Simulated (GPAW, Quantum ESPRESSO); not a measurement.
# Near-edge structure at the O K edge of AlHO2 (delta-AlOOH, Pmn2_1), part 6 of 6

Aim: the O K edge of AlHO2 (delta-AlOOH, Pmn2_1) by two routes, a Lanczos recursion (XSpectra) and a sum over empty bands (GPAW), to see which features are robust.

Quantum ESPRESSO 7.5 and GPAW 26.7.0; core-hole supercells, plane-wave PAW LDA.

So far. Step 15 (Spectrum with FCH, O atom 3 (GPAW)): Main maxima below 24 eV (height): 4.0 eV (4.19), 7.1 eV (2.69) and 22.5 eV (0.60).  Step 15 (Spectrum with FCH, O atom 3 (GPAW)): The hole costs E(hole) − E(ground) = 527.79 eV, and the lowest empty level of the hole cell on the spectrum's mesh lies at 10.47 eV, which puts the zero at 538.25 eV. With the free-atom term of -8.83 eV for this edge, the photon energy is 529.42 eV.

## 16. Excitation energy, O atom 3 (GPAW)

Level of this step: plane-wave PAW DFT, LDA, self-consistent field (GPAW).

With the excited electron kept in the cell the system stays neutral, and the energy difference is an excitation energy by itself. In a small cell that electron takes up a good share of the lowest empty band, or all of one, which shifts the value from the true onset.

Changed against the first core-hole run: core hole to XCH, with the smearing that suits a partly filled band.

The input, scf.py:

```python
import numpy as np
from ase import Atoms
from ase.parallel import parprint, paropen
from gpaw import GPAW, PW, FermiDirac, Mixer, MixerDif, setup_paths
from gpaw.test import gen
setup_paths.insert(0, '.')
gen('O', name='fch1s', xcname='LDA', corehole=(1, 0, 1), write_xml=True)
from gpaw.mpi import world
world.barrier()

atoms = Atoms('Al4O8H4',
    cell=[[-2.83203, 4.22417, 0],
     [-2.83203, -4.22417, 0],
     [2.83203, 0, 4.71247]],
    scaled_positions=[[0.13745, 0.86255, 0.5],
     [0.63745, 0.36255, 0.5],
     [0.36255, 0.63745, 0],
     [0.86255, 0.13745, 0],
     [0.6761, 0.6769, 0.853],
     [0.1761, 0.1769, 0.853],
     [0.1769, 0.1761, 0.353],
     [0.6769, 0.6761, 0.353],
     [0.07735, 0.57865, 0.156],
     [0.57735, 0.07865, 0.156],
     [0.57865, 0.07735, 0.656],
     [0.07865, 0.57735, 0.656],
     [0.3416, 0.1418, 0.9834],
     [0.8416, 0.6418, 0.9834],
     [0.6418, 0.8416, 0.4834],
     [0.1418, 0.3416, 0.4834]],
    pbc=True)
atoms.calc = calc = GPAW(legacy_gpaw=True, mode=PW(500), xc='LDA', setups={4: 'fch1s'},
    kpts={'size': (4, 4, 4), 'gamma': True}, occupations=FermiDirac(0.04),
    charge=-1, mixer=Mixer(0.1, 5, 50), maxiter=150,
    convergence={'density': 0.0001}, txt='scf.txt')
energy = atoms.get_potential_energy() + calc.get_reference_energy()
ef = calc.get_fermi_level()
out = dict(energy=energy, fermi=ef, forces=atoms.get_forces().tolist())
parprint(f'all-electron energy {energy:.4f} eV, Fermi level {ef:.4f} eV')
ev = np.array([[calc.get_eigenvalues(k, s) for k in range(len(calc.get_ibz_k_points()))] for s in range(calc.get_number_of_spins())])
out['homo'], out['lumo'], out['counts'] = ev[ev < ef].max(), ev[ev > ef].min(), sorted(set((ev < ef).sum((0, 2)).tolist()))
out['filled'] = (ev[:, 0] < ef).sum(1).tolist()
import json
with paropen('out.json', 'w') as f:
    json.dump(out, f)
```

Command:

```sh
OMP_NUM_THREADS=1 mpirun -n 4 gpaw python scf.py
```

Numbers of over 12 decimals in the logs are rounded to 6 here.

The program printed:

```text
Input parameters:
  charge: -1
  convergence: {density: 0.0001}
  kpts: {gamma: True,
         size: (4, 4, 4)}
  maxiter: 150
  mixer: {backend: pulay,
          beta: 0.1,
          method: separate,
          nmaxold: 5,
          weight: 50}
  mode: {ecut: 500.0,
         name: pw}
  occupations: {fixmagmom: False,
                name: fermi-dirac,
                width: 0.04}
  setups: {4: fch1s}

Initialize ...

[...]
2s(2) :    -1.594915     1.065643
*s    :    -0.594915
2p(4) :    -1.067100     0.787205
*p    :    -0.067100
*d    :     0.000000
--------------------------------

Diagonalizing with gridspacing h=0.050

state   all-electron     PAW
-------------------------------
2s:      -1.594915    -1.596334
2p:      -1.067100    -1.073375
*d:                   -0.060686
*f:                   -0.013559
-------------------------------
all-electron energy -42159.1432 eV, Fermi level 12.6852 eV
[key lines of the parts left out:]
Converged after 15 iterations.
Dipole moment: (14.526658, -0.033921, 2.541609) |e|*Ang
Free energy:   -124.350525
Fermi level: 12.68524
```

The total-energy difference is 539.79 eV. With the free-atom term of -8.83 eV for this edge, the photon energy is 530.96 eV.

## 17. The two programs side by side

The line shapes differ (Lorentzian half width 0.4 eV up to 4 eV, rising linearly to 1.75 eV at 25 eV (not a setting of the program: the run's 0.4 eV curve was folded afterwards with a further Lorentzian above 4 eV), against Gaussian full width 0.9 eV up to 4 eV, rising linearly to 3.5 eV at 25 eV), so both get a further Gaussian of 1.5 eV full width before they are compared; the Lorentzian tails remain.

```csv
E (eV),XSpectra,GPAW
-2.00,0.07,0.00
-1.25,0.09,0.00
-0.50,0.12,0.01
0.25,0.19,0.04
1.00,0.35,0.15
1.75,0.67,0.42
2.50,1.34,1.16
3.25,2.35,2.46
4.00,2.94,3.24
4.75,2.60,2.73
5.50,2.13,2.11
6.25,2.07,2.17
7.00,2.07,2.35
7.75,1.78,2.04
8.50,1.31,1.40
9.25,0.93,0.89
10.00,0.69,0.60
10.75,0.53,0.43
11.50,0.43,0.32
12.25,0.36,0.25
13.00,0.35,0.25
13.75,0.36,0.29
14.50,0.37,0.33
15.25,0.38,0.36
16.00,0.40,0.38
16.75,0.41,0.41
17.50,0.42,0.43
18.25,0.44,0.46
19.00,0.45,0.48
19.75,0.46,0.51
20.50,0.47,0.54
21.25,0.48,0.57
22.00,0.49,0.59
22.75,0.48,0.59
23.50,0.46,0.56
24.25,0.43,0.53
25.00,0.41,0.50
25.75,0.41,0.48
26.50,0.41,0.49
27.25,0.42,0.50
28.00,0.43,0.51
```

```csv
,XSpectra,GPAW
k mesh of the spectrum,5×5×5,5×5×5
cutoff (eV),680,500
"highest intensity below 16 eV after the common broadening, eV (height)",4.1 (2.95),4.0 (3.24)
"zero, corrected photon energy (eV)",529.2,529.4
"core time, hole field and spectrum",14 min,–
```

## 18. What the core hole does

XSpectra's curves. Both curves are counted from their own zero, so only the shift of weight within the empty states shows.

```csv
E (eV),no hole,FCH
-2.0,0.03,0.05
-1.0,0.05,0.07
0.0,0.07,0.12
1.0,0.15,0.27
2.0,0.31,0.65
3.0,0.71,1.91
4.0,1.20,3.53
5.0,1.44,2.09
6.0,1.54,1.95
7.0,2.39,2.55
8.0,2.79,1.67
9.0,2.64,1.00
10.0,1.72,0.64
11.0,0.89,0.47
12.0,0.42,0.28
13.0,0.50,0.27
14.0,0.51,0.38
15.0,0.48,0.35
16.0,0.50,0.39
17.0,0.46,0.41
18.0,0.53,0.47
19.0,0.46,0.45
20.0,0.52,0.52
21.0,0.51,0.50
22.0,0.70,0.58
23.0,0.60,0.61
24.0,0.42,0.42
25.0,0.38,0.38
26.0,0.41,0.40
27.0,0.41,0.44
28.0,0.39,0.45
29.0,0.37,0.41
30.0,0.44,0.50
31.0,0.54,0.61
32.0,0.55,0.57
```

With each curve scaled to its own mean, the area from −2 to 6 eV with the hole is 9.6 against 4.7, and the centre of weight from −1 to 20 eV moves by -1.6 eV: the hole pulls the absorber's empty states down.

## 19. Summary of results

```
absorber and edge                                     : O K, atom 3 of the ground-state input (counted from 1)
surroundings                                          : 1 H at 1.05 Å, 2 Al at 1.96 Å and 1 Al at 2.03 Å (distorted tetrahedral, site symmetry m)
highest intensity below 16 eV (XSpectra, narrow line) : 4.1 eV above the zero, height 3.55
photon energy of the zero, with the added terms       : 529.2 eV (raw 538.1 eV; LDA puts this hole about 4 eV below PBE, itself good to a few eV)
```

**Reading.** The two programs agree closely: 11 % r.m.s. remains over the first 14 eV after a relative shift of 0.0 eV, and their photon-energy zeros differ by 0.2 eV. What differs may come from the PAW partial waves, meshes, cutoffs and line shapes. In XSpectra the O K edge of atom 3, with 1 H at 1.05 Å, 2 Al at 1.96 Å and 1 Al at 2.03 Å (distorted tetrahedral, site symmetry m), has its highest intensity of the first 16 eV at 4.1 eV above the zero, near 533 eV in photon energy (LDA puts this hole about 4 eV below PBE, itself good to a few eV), 3.5 times the mean level of the first 20 eV (Lorentzian half width 0.4 eV). In XSpectra: With each curve scaled to its own mean, the area from −2 to 6 eV with the hole is 9.6 against 4.7, and the centre of weight from −1 to 20 eV moves by -1.6 eV: the hole pulls the absorber's empty states down. In GPAW: With each curve scaled to its own mean, the area from −2 to 6 eV with the hole is 9.4 against 4.4, and the centre of weight from −1 to 20 eV moves by -1.6 eV: the hole pulls the absorber's empty states down. In XSpectra the neutral-cell energy lies +1.5 eV from the charged-cell zero, a gap made of the charged-cell error and of where the added electron settles. In GPAW the neutral-cell energy lies +1.5 eV from the charged-cell zero, a gap made of the charged-cell error and of where the added electron settles. In XSpectra, at the O K edge of atom 3 polarisation matters most near 4.3 eV, where the curves differ by 1.7 on this scale. The crystal has 2 inequivalent O sites and not all are shown here, while a measurement adds them all. The holes are only 5.1 Å apart, so the shape is probably not converged with cell size; no larger cell was run here. The structure is a published determination, not relaxed.

[Banner, clock and machine lines of the logs are left out without a mark of their own.]

[Logs are printed without paths, hosts, clocks, repeated set-up lines and the standing remarks that a program may print on its own settings, such as how far it seeks lower states.]

[Hosts, paths, dates, database ids (printed as entryN), source tags and the programs' standing remarks are cut or masked in the printed files.]

[Lists of maxima count a maximum above −3 eV only where it reaches 4 % of the highest in the window and stands out from its surroundings by 2 % of it (1.5 % where it reaches 55 %); shoulders and weaker maxima are passed over, and of the rest the first, up to two pre-edge ones and the few strongest are named.]
